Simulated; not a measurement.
# Preparing KLaPdO3 (C2/m) as a host crystal, part 3 of 3

Before any defect goes in: KLaPdO3 (C2/m) at rest, and how it screens a charge.

Plane-wave PAW DFT, PBEsol; relaxation of the host's cell and atoms; PAW set soft_1 (the session's first sound run).

So far. Step 3 (Dielectric tensors of the host): The principal values of the electronic dielectric tensor are 4.29, 5.73 and 7.29. The principal values of the static dielectric tensor are 9.93, 15.30 and 18.48.

## (6) Defect free supercell relaxed from its symmetric sites

This cell, the one that will hold the defects, is built from the relaxed host. Its coarser k-points can move the atoms a little, so it is relaxed from the symmetric sites, as the reference for the test of stability.

This step: plane-wave PAW DFT, PBEsol; relaxation of the defect-free supercell from its symmetric sites; PAW set soft_1.

The input, pristine.symmetric/input.yaml:

```yaml
crystal:
  lattice:
    - [0.0, -7.9052442411, 0.0]
    - [-6.6615195358, 1.9763110603, 0.001373651]
    - [1.9934047574, 0.0, -7.1661724148]
  atoms:
    - { symbol: K, position: [0.3210240184, 0.2840960735, 0.5657658912] }
    - { symbol: K, position: [0.1789759816, 0.7159039265, 0.4342341088] }
    - { symbol: La, position: [0.1747612292, 0.6990449167, 0.916006018] }
    - { symbol: La, position: [0.3252387708, 0.3009550833, 0.083993982] }
    - { symbol: Pd, position: [0.4967326604, 0.9869306419, 0.2263477225] }
    - { symbol: Pd, position: [0.0032673396, 0.0130693581, 0.7736522775] }
    - { symbol: O, position: [0.083143041, 0.3325721641, 0.8623642131] }
    - { symbol: O, position: [0.416856959, 0.6674278359, 0.1376357869] }
    - { symbol: O, position: [0.2536747192, 0.0146988771, 0.8058602336] }
    - { symbol: O, position: [0.2463252808, 0.9853011229, 0.1941397664] }
    - { symbol: O, position: [0.4244552298, 0.6978209194, 0.713589245] }
    - { symbol: O, position: [0.0755447702, 0.3021790806, 0.286410755] }
    - { symbol: K, position: [0.8210240184, 0.2840960735, 0.5657658912] }
    - { symbol: K, position: [0.6789759816, 0.7159039265, 0.4342341088] }
    - { symbol: La, position: [0.6747612292, 0.6990449167, 0.916006018] }
    - { symbol: La, position: [0.8252387708, 0.3009550833, 0.083993982] }
    - { symbol: Pd, position: [0.9967326604, 0.9869306419, 0.2263477225] }
    - { symbol: Pd, position: [0.5032673396, 0.0130693581, 0.7736522775] }
    - { symbol: O, position: [0.583143041, 0.3325721641, 0.8623642131] }
    - { symbol: O, position: [0.916856959, 0.6674278359, 0.1376357869] }
    - { symbol: O, position: [0.7536747192, 0.0146988771, 0.8058602336] }
    - { symbol: O, position: [0.7463252808, 0.9853011229, 0.1941397664] }
    - { symbol: O, position: [0.9244552298, 0.6978209194, 0.713589245] }
    - { symbol: O, position: [0.5755447702, 0.3021790806, 0.286410755] }
basis:
  ecutwfc: 420
  xc_grid: 2
hamiltonian:
  xc: pbesol
  pseudopotentials: { kind: paw, paw: { folder: soft_1 }, xc_functional: pbe }
kpoints:
  mp_grid: { grid: [1, 1, 1], shift: [0.25, 0.25, 0.25] }
scf:
  occupations: { method: fermi_dirac, width: 0.01 }
  max_iter: 80
output:
  forces: true
relax:
  f_tol: 0.01
  max_steps: 60
  escape_saddle: false
checkpoint:
  write: "../pristine.symmetric.run"
  compress: false
  write_wavefunctions: false
  write_every: 100000
```

Started as:

```bash
$ dft run input.yaml --threads 4 --pin off --max-ram 15073MiB --backend cpu --events-out ev --progress --plain --runs-dir out
```

Numbers of over 12 decimals in the logs are rounded to 6 here.

What it wrote:

```text
[...]
Crystal: 24 atoms, lattice volume = 377.356 Å³
Basis set: ecut = 420 eV, 7387 PW (Γ), exchange–correlation on 108×96×100 points (8 copies of the dense FFT grid, shifted against one another)
Bands: 136, of which v1, the nominal top of the filled ones, is band 112 counted from 1 (111 counted from 0)
Symmetry: 4 space group operations
[...]
k-points: 1
[...]
SCF iter   1: F=—  HF=-65153.173513 eV  |F-HF|=—  |Δ(HF+E_count)|=         —  Δρ=6.03e-1  dr2=2.84e3  ethr=3.10e-3  ⟨swp⟩=7.0  Hψ=546  notcnv=0
[...]
SCF iter  13: F=-65085.023167 eV  HF=-65085.023167 eV  |F-HF|=3.96e-8  |Δ(HF+E_count)|=   1.74e-7  Δρ=6.54e-6  dr2=2.23e-7  ethr=1.12e-9  ⟨swp⟩=4.0  Hψ=464  notcnv=0
SCF 1 converged in 13 iterations: F = -65085.023167 eV  dr2 = 2.23e-7
[...]
relax step   1: F+E_penalty+E_count = -65085.02316702 eV  Δ(F+E_penalty+E_count) = +0.000e0 eV  max|allowed force component| = 8.670e-2 eV/Å  Δτ_max = 0.0000 Å  (13 SCF iters, dr2 threshold 2.50e-6 eV, accepted)
[...]
relax step   2: F+E_penalty+E_count = -65085.02707199 eV  Δ(F+E_penalty+E_count) = -3.905e-3 eV  max|allowed force component| = 7.137e-2 eV/Å  Δτ_max = 0.0351 Å  (8 SCF iters, dr2 threshold 4.70e-7 eV, accepted)
relax step   3: F+E_penalty+E_count = -65085.02997002 eV  Δ(F+E_penalty+E_count) = -2.898e-3 eV  max|allowed force component| = 2.249e-2 eV/Å  Δτ_max = 0.0125 Å  (7 SCF iters, dr2 threshold 3.18e-7 eV, accepted)
SCF iter   1: F=—  HF=-65085.030440 eV  |F-HF|=—  |Δ(HF+E_count)|=         —  Δρ=5.80e-4  dr2=9.63e-4  ethr=6.54e-6  ⟨swp⟩=5.0  Hψ=241  notcnv=0  defer=18
[...]
SCF iter   7: F=-65085.030451 eV  HF=-65085.030451 eV  |F-HF|=3.78e-9  |Δ(HF+E_count)|=   1.15e-7  Δρ=2.26e-6  dr2=2.05e-8  ethr=4.46e-11  ⟨swp⟩=4.0  Hψ=476  notcnv=0
SCF 4 converged in 7 iterations: F = -65085.030451 eV  dr2 = 2.05e-8
relax step   4: F+E_penalty+E_count = -65085.03045140 eV  Δ(F+E_penalty+E_count) = -4.814e-4 eV  max|allowed force component| = 5.107e-3 eV/Å  Δτ_max = 0.0062 Å  (7 SCF iters, accepted)
[...]
the band table was solved once a step of the walk had ended and its energy, with any forces and stress, was formed, with the checks that follow a solve (682 applications of the Hamiltonian). They found nothing against the state; [...]
SCF converged after 7 iterations
Free energy (F): -65085.030451 eV
[...]
Internal energy: -65085.030451 eV  (E = F + TS)
E sigma→0 (E₀):  -65085.030451 eV
Fermi energy:    10.492063 eV
[...]
--- Forces (eV/Å), atoms counted from 1 ---
  atom   1  K     -0.00303918     0.00080948    -0.00103372
  atom   2  K      0.00303918    -0.00080948     0.00103372
  atom   3  La     0.00272305     0.00500322    -0.00302915
  atom   4  La    -0.00272305    -0.00500322     0.00302915
  atom   5  Pd    -0.00192051    -0.00235745    -0.00177856
  atom   6  Pd     0.00192051     0.00235745     0.00177856
  atom   7  O     -0.00371046     0.00365074    -0.00175073
  atom   8  O      0.00371046    -0.00365074     0.00175073
  atom   9  O     -0.00208933    -0.00390668    -0.00398400
  atom  10  O      0.00208933     0.00390668     0.00398400
  atom  11  O      0.00242577    -0.00510682     0.00401456
  atom  12  O     -0.00242577     0.00510682    -0.00401456
  atom  13  K     -0.00303918     0.00080948    -0.00103372
  atom  14  K      0.00303918    -0.00080948     0.00103372
  atom  15  La     0.00272305     0.00500322    -0.00302915
  atom  16  La    -0.00272305    -0.00500322     0.00302915
  atom  17  Pd    -0.00192051    -0.00235745    -0.00177856
  atom  18  Pd     0.00192051     0.00235745     0.00177856
  atom  19  O     -0.00371046     0.00365074    -0.00175073
  atom  20  O      0.00371046    -0.00365074     0.00175073
  atom  21  O     -0.00208933    -0.00390668    -0.00398400
  atom  22  O      0.00208933     0.00390668     0.00398400
  atom  23  O      0.00242577    -0.00510682     0.00401456
  atom  24  O     -0.00242577     0.00510682    -0.00401456
  max |Σ_I F_I| component: 8.67e-19 eV/Å
--- Band table (eV) ---
[...]
--- Relaxed structure (4 steps of the walk, 4 accepted, 0 SCFs on fresh bases) ---
  F+E_penalty+E_count = -65085.03045140 eV   max|allowed force component| = 5.107e-3 eV/Å
  atoms:
    - { symbol: K, position: [0.319004, 0.284623, 0.566321] }
    - { symbol: K, position: [0.180996, 0.715377, 0.433679] }
    - { symbol: La, position: [0.174808, 0.698787, 0.915562] }
    - { symbol: La, position: [0.325192, 0.301213, 0.084438] }
    - { symbol: Pd, position: [0.496695, 0.987031, 0.228013] }
    - { symbol: Pd, position: [0.003305, 0.012969, 0.771987] }
    - { symbol: O, position: [0.081707, 0.332623, 0.862510] }
    - { symbol: O, position: [0.418293, 0.667377, 0.137490] }
    - { symbol: O, position: [0.254095, 0.015247, 0.807221] }
    - { symbol: O, position: [0.245905, 0.984753, 0.192779] }
    - { symbol: O, position: [0.425824, 0.697786, 0.712328] }
    - { symbol: O, position: [0.074176, 0.302214, 0.287672] }
    - { symbol: K, position: [0.819004, 0.284623, 0.566321] }
    - { symbol: K, position: [0.680996, 0.715377, 0.433679] }
    - { symbol: La, position: [0.674808, 0.698787, 0.915562] }
    - { symbol: La, position: [0.825192, 0.301213, 0.084438] }
    - { symbol: Pd, position: [0.996695, 0.987031, 0.228013] }
    - { symbol: Pd, position: [0.503305, 0.012969, 0.771987] }
    - { symbol: O, position: [0.581707, 0.332623, 0.862510] }
    - { symbol: O, position: [0.918293, 0.667377, 0.137490] }
    - { symbol: O, position: [0.754095, 0.015247, 0.807221] }
    - { symbol: O, position: [0.745905, 0.984753, 0.192779] }
    - { symbol: O, position: [0.925824, 0.697786, 0.712328] }
    - { symbol: O, position: [0.574176, 0.302214, 0.287672] }
```

Elapsed: 8.7 s, on 4 threads of Arm Neoverse V1, shared host; peak memory 0.65 GiB; 26 s of CPU time.

Step by step:

| step | energy less that of the first step (eV) | largest force component (eV/Å) |
| --- | --- | --- |
| 1 | 0.0000 | 0.0867 |
| 2 | -0.0039 | 0.0714 |
| 3 | -0.0068 | 0.0225 |
| 4 | -0.0073 | 0.0051 |

The run keeps the 4 symmetry operations that it works with, so distortions that break them were not tested.

The atoms that moved most (Å):

| atom | dx | dy | dz | length |
| --- | --- | --- | --- | --- |
| K1 | -0.002 | 0.017 | -0.004 | 0.018 |
| K2 | 0.002 | -0.017 | 0.004 | 0.018 |
| K13 | -0.002 | 0.017 | -0.004 | 0.018 |
| K14 | 0.002 | -0.017 | 0.004 | 0.018 |
| O11 | -0.002 | -0.011 | 0.009 | 0.014 |
| O23 | -0.002 | -0.011 | 0.009 | 0.014 |
| O12 | 0.002 | 0.011 | -0.009 | 0.014 |
| O24 | 0.002 | 0.011 | -0.009 | 0.014 |

Final coordinates:

```xyz
24
Lattice="0.0000 -7.9052 0.0000 -6.6615 1.9763 0.0014 1.9934 0.0000 -7.1662" Properties=species:S:1:pos:R:3 pbc="T T T"
K    -0.7671   -1.9593   -4.0580
K    -3.9010   -0.0170   -3.1068
La   -2.8299   -0.0009   -6.5601
La   -1.8382   -1.9754   -0.6047
Pd   -6.1206   -1.9758   -1.6326
Pd    1.4525   -0.0005   -5.5322
O    -0.4964    0.0115   -6.1804
O    -4.1717   -1.9878   -0.9844
O     1.5075   -1.9786   -5.7847
O    -6.1757    0.0022   -1.3801
O    -3.2284   -1.9872   -5.1037
O    -1.4398    0.0109   -2.0611
K    -0.7671   -5.9119   -4.0580
K    -3.9010   -3.9696   -3.1068
La   -2.8299   -3.9535   -6.5601
La   -1.8382   -5.9281   -0.6047
Pd   -6.1206   -5.9284   -1.6326
Pd    1.4525   -3.9531   -5.5322
O    -0.4964   -3.9412   -6.1804
O    -4.1717   -5.9404   -0.9844
O     1.5075   -5.9312   -5.7847
O    -6.1757   -3.9504   -1.3801
O    -3.2284   -5.9398   -5.1037
O    -1.4398   -3.9417   -2.0611
```

The relaxation ends 0.3 meV an atom lower, with a largest force component of 0.0051 eV/Å.

## (7) Defect free supercell relaxed from displaced atoms

This step: plane-wave PAW DFT, PBEsol; relaxation of the defect-free supercell from random displacements, a test of the host's stability; PAW set soft_1.

pristine.rattled/input.yaml, as its differences from pristine.symmetric/input.yaml of step 6:

```diff
@@ -45,6 +45,6 @@
   f_tol: 0.01
-  max_steps: 60
-  escape_saddle: false
+  max_steps: 120
+  random_displacement: { amplitude: 0.08, seed: 2878 }
 checkpoint:
-  write: "../pristine.symmetric.run"
+  write: "../pristine.rattled.run"
   compress: false
```

What it wrote:

```text
[...]
Crystal: 24 atoms, lattice volume = 377.356 Å³
Basis set: ecut = 420 eV, 7387 PW (Γ), exchange–correlation on 108×96×100 points (8 copies of the dense FFT grid, shifted against one another)
Bands: 136, of which v1, the nominal top of the filled ones, is band 112 counted from 1 (111 counted from 0)
Symmetry: 1 space group operations
k-points: 1
[...]
SCF iter   1: F=—  HF=-65151.663416 eV  |F-HF|=—  |Δ(HF+E_count)|=         —  Δρ=6.36e-1  dr2=3.10e3  ethr=3.10e-3  ⟨swp⟩=7.0  Hψ=555  notcnv=0
[...]
SCF iter  13: F=-65084.087424 eV  HF=-65084.087425 eV  |F-HF|=9.29e-7  |Δ(HF+E_count)|=   3.97e-6  Δρ=2.14e-5  dr2=1.93e-6  ethr=1.12e-9  ⟨swp⟩=3.0  Hψ=565  notcnv=0
SCF 1 converged in 13 iterations: F = -65084.087424 eV  dr2 = 1.93e-6
[...]
relax step   1: F+E_penalty+E_count = -65084.08742446 eV  Δ(F+E_penalty+E_count) = +0.000e0 eV  max|allowed force component| = 3.341e0 eV/Å  Δτ_max = 0.0000 Å  (13 SCF iters, dr2 threshold 2.50e-6 eV, accepted)
[...]
relax step   2: F+E_penalty+E_count = -65084.49604423 eV  Δ(F+E_penalty+E_count) = -4.086e-1 eV  max|allowed force component| = 1.397e0 eV/Å  Δτ_max = 0.1964 Å  (8 SCF iters, dr2 threshold 1.00e-4 eV, accepted)
relax step   3: F+E_penalty+E_count = -65084.80574209 eV  Δ(F+E_penalty+E_count) = -3.097e-1 eV  max|allowed force component| = 5.616e-1 eV/Å  Δτ_max = 0.2000 Å  (8 SCF iters, dr2 threshold 1.00e-4 eV, accepted)
relax step   4: F+E_penalty+E_count = -65085.01260750 eV  Δ(F+E_penalty+E_count) = -2.069e-1 eV  max|allowed force component| = 1.966e-1 eV/Å  Δτ_max = 0.1613 Å  (7 SCF iters, dr2 threshold 5.10e-5 eV, accepted)
relax step   5: F+E_penalty+E_count = -65085.02804210 eV  Δ(F+E_penalty+E_count) = -1.543e-2 eV  max|allowed force component| = 4.943e-2 eV/Å  Δτ_max = 0.0373 Å  (7 SCF iters, dr2 threshold 4.73e-6 eV, accepted)
relax step   6: F+E_penalty+E_count = -65085.02918950 eV  Δ(F+E_penalty+E_count) = -1.147e-3 eV  max|allowed force component| = 3.781e-2 eV/Å  Δτ_max = 0.0230 Å  (8 SCF iters, dr2 threshold 1.54e-7 eV, accepted)
relax step   7: F+E_penalty+E_count = -65085.02995273 eV  Δ(F+E_penalty+E_count) = -7.632e-4 eV  max|allowed force component| = 2.649e-2 eV/Å  Δτ_max = 0.0150 Å  (8 SCF iters, accepted)
relax step   8: F+E_penalty+E_count = -65085.03048749 eV  Δ(F+E_penalty+E_count) = -5.348e-4 eV  max|allowed force component| = 6.971e-3 eV/Å  Δτ_max = 0.0066 Å  (6 SCF iters, dr2 threshold 3.44e-7 eV, accepted)
[...]
SCF iter   2: F=-65085.030488 eV  HF=-65085.030488 eV  |F-HF|=8.99e-9  |Δ(HF+E_count)|=   6.48e-6  Δρ=4.05e-6  dr2=6.96e-8  ethr=4.46e-11  ⟨swp⟩=2.0  Hψ=481  notcnv=0
SCF 9 converged in 2 iterations: F = -65085.030488 eV  dr2 = 6.96e-8
relax step   9: F+E_penalty+E_count = -65085.03048756 eV  Δ(F+E_penalty+E_count) = -6.152e-8 eV  max|allowed force component| = 6.974e-3 eV/Å  Δτ_max = 0.0000 Å  (2 SCF iters, accepted)
[...]
SCF converged after 2 iterations
Free energy (F): -65085.030488 eV
[...]
Internal energy: -65085.030488 eV  (E = F + TS)
E sigma→0 (E₀):  -65085.030488 eV
Fermi energy:    10.491896 eV
[...]
--- Forces (eV/Å), atoms counted from 1 ---
  atom   1  K      0.00179891    -0.00075966    -0.00115464
  atom   2  K     -0.00245767    -0.00025313     0.00094592
  atom   3  La     0.00368734    -0.00199367    -0.00074443
  atom   4  La    -0.00534439    -0.00097460     0.00167418
  atom   5  Pd     0.00287038     0.00067039    -0.00052523
  atom   6  Pd    -0.00513398     0.00478641     0.00080468
  atom   7  O      0.00208122     0.00006010     0.00163212
  atom   8  O     -0.00238856     0.00009860    -0.00259294
  atom   9  O      0.00210772     0.00111469     0.00303439
  atom  10  O      0.00019745    -0.00010195     0.00001500
  atom  11  O      0.00155175    -0.00099910     0.00157223
  atom  12  O     -0.00212501     0.00148782    -0.00049380
  atom  13  K      0.00383386    -0.00075857    -0.00234038
  atom  14  K     -0.00283050     0.00137057    -0.00026408
  atom  15  La     0.00337739     0.00253447    -0.00017083
  atom  16  La    -0.00023330     0.00050584     0.00338960
  atom  17  Pd     0.00697730    -0.00353888    -0.00056015
  atom  18  Pd    -0.00380421    -0.00214451    -0.00013184
  atom  19  O      0.00068057    -0.00245373     0.00122964
  atom  20  O     -0.00045543     0.00199504    -0.00165582
  atom  21  O     -0.00232211    -0.00038630    -0.00019602
  atom  22  O     -0.00208759     0.00013932    -0.00274783
  atom  23  O      0.00207481     0.00093738     0.00052454
  atom  24  O     -0.00196618    -0.00134103    -0.00119809
  max |Σ_I F_I| component: 8.98e-5 eV/Å
--- Band table (eV) ---
[...]
--- Relaxed structure (9 steps of the walk, 9 accepted, 0 SCFs on fresh bases) ---
  F+E_penalty+E_count = -65085.03048756 eV   max|allowed force component| = 6.974e-3 eV/Å
  atoms:
    - { symbol: K, position: [0.318324, 0.286857, 0.568407] }
    - { symbol: K, position: [0.180557, 0.717158, 0.435653] }
    - { symbol: La, position: [0.174233, 0.700860, 0.917633] }
    - { symbol: La, position: [0.324768, 0.303251, 0.086568] }
    - { symbol: Pd, position: [0.496188, 0.989083, 0.230008] }
    - { symbol: Pd, position: [0.002889, 0.014941, 0.773992] }
    - { symbol: O, position: [0.081077, 0.334710, 0.864721] }
    - { symbol: O, position: [0.417903, 0.669334, 0.139296] }
    - { symbol: O, position: [0.253762, 0.017602, 0.809522] }
    - { symbol: O, position: [0.245305, 0.986675, 0.194841] }
    - { symbol: O, position: [0.425391, 0.699749, 0.714134] }
    - { symbol: O, position: [0.073466, 0.304288, 0.289874] }
    - { symbol: K, position: [0.818391, 0.286933, 0.568253] }
    - { symbol: K, position: [0.680681, 0.717125, 0.435537] }
    - { symbol: La, position: [0.674228, 0.700756, 0.917435] }
    - { symbol: La, position: [0.824768, 0.303209, 0.086330] }
    - { symbol: Pd, position: [0.996125, 0.989135, 0.229993] }
    - { symbol: Pd, position: [0.502796, 0.014916, 0.773946] }
    - { symbol: O, position: [0.581073, 0.334657, 0.864638] }
    - { symbol: O, position: [0.917931, 0.669364, 0.139279] }
    - { symbol: O, position: [0.753665, 0.017255, 0.809144] }
    - { symbol: O, position: [0.745258, 0.986487, 0.194466] }
    - { symbol: O, position: [0.925584, 0.699777, 0.714097] }
    - { symbol: O, position: [0.573557, 0.304254, 0.289850] }
```

The job ended after 27 s (4 threads; peak memory 0.66 GiB).

Step by step:

| step | energy less that of the first step (eV) | largest force component (eV/Å) |
| --- | --- | --- |
| 1 | 0.0000 | 3.3414 |
| 2 | -0.4086 | 1.3966 |
| 3 | -0.7183 | 0.5616 |
| 4 | -0.9252 | 0.1966 |
| 5 | -0.9406 | 0.0494 |
| 6 | -0.9418 | 0.0378 |
| 7 | -0.9425 | 0.0265 |
| 8 | -0.9431 | 0.0070 |
| 9 | -0.9431 | 0.0070 |

The atoms that moved most (Å, from the sites as typed, ahead of the random displacement, the mean shift of all atoms taken out):

| atom | dx | dy | dz | length |
| --- | --- | --- | --- | --- |
| K14 | 0.004 | -0.019 | 0.005 | 0.020 |
| K1 | -0.004 | 0.019 | -0.005 | 0.020 |
| K13 | -0.004 | 0.018 | -0.004 | 0.019 |
| K2 | 0.004 | -0.018 | 0.004 | 0.019 |
| O23 | -0.003 | -0.013 | 0.011 | 0.017 |
| O12 | 0.002 | 0.013 | -0.011 | 0.017 |
| O24 | 0.003 | 0.012 | -0.010 | 0.016 |
| O11 | -0.002 | -0.012 | 0.010 | 0.016 |

Final coordinates:

```xyz
24
Lattice="0.0000 -7.9052 0.0000 -6.6615 1.9763 0.0014 1.9934 0.0000 -7.1662" Properties=species:S:1:pos:R:3 pbc="T T T"
K    -0.7778   -1.9495   -4.0729
K    -3.9089   -0.0100   -3.1210
La   -2.8396    0.0078   -6.5750
La   -1.8476   -1.9681   -0.6199
Pd   -6.1303   -1.9678   -1.6469
Pd    1.4433    0.0067   -5.5465
O    -0.5059    0.0206   -6.1963
O    -4.1811   -1.9808   -0.9973
O     1.4964   -1.9713   -5.8011
O    -6.1844    0.0108   -1.3949
O    -3.2378   -1.9799   -5.1166
O    -1.4492    0.0206   -2.0769
K    -0.7787   -5.9025   -4.0718
K    -3.9089   -3.9637   -3.1201
La   -2.8393   -3.9450   -6.5735
La   -1.8477   -5.9208   -0.6182
Pd   -6.1307   -5.9198   -1.6468
Pd    1.4434   -3.9452   -5.5462
O    -0.5057   -3.9321   -6.1957
O    -4.1813   -5.9336   -0.9972
O     1.4980   -5.9238   -5.7984
O    -6.1839   -3.9418   -1.3922
O    -3.2381   -5.9340   -5.1164
O    -1.4490   -3.9328   -2.0767
```

The relaxation ends 39 meV an atom lower than the displaced start, with a largest force component of 0.0070 eV/Å.

## (8) What came out

```yaml
primitive_cell_vectors_lengths: 6.948, 6.948, 7.438 Å
electronic_dielectric_constant: principal values (4.29, 5.73, 7.29)
static_dielectric_constant: principal values (9.93, 15.30, 18.48)
gap_on_the_k_mesh_of_the_response_run_pbesol: 0.30 eV
supercell_relaxed_in_its_symmetry_less_the_displaced_and_relaxed_one: 0.000 eV
energy_an_atom_at_one_point_at_less_that_on_the_dense_mesh: -0.005 eV
```

**Reading.** Step 6: From the first step to the last the energy fell by 0.007 eV, and the largest move was 0.018 Å (K1 and 3 other atoms alike). Step 7: The energy fell by 0.943 eV from the randomly displaced start; against the sites as typed, K14 ends farthest off, by 0.02 Å, once the mean shift is taken out. The displaced cell ends within 0.01 eV of the symmetric one relaxed in its symmetry; both have left the space group of the host as typed, so the structure that they share lies below it at these k-points. The k-mesh can miss the band edges, so this gap is an upper bound at this level. All at zero temperature.

[Logs are printed without paths, hosts, clocks, repeated set-up lines and the standing remarks that a program may print on its own settings, such as how far it seeks lower states.]

[Hosts, paths, dates, database ids (printed as entryN), source tags and the programs' standing remarks are cut or masked in the printed files.]

[Runs of the host that timed out are not shown.]

[For some hosts the program warned that the k-mesh of the response run may be too coarse for force constants and the static dielectric constant; such warnings are not always shown.]

[The program warned that the k-mesh of a response run behind this text may be too coarse: force constants, and the static dielectric constant and all else formed from them, are not shown converged.]
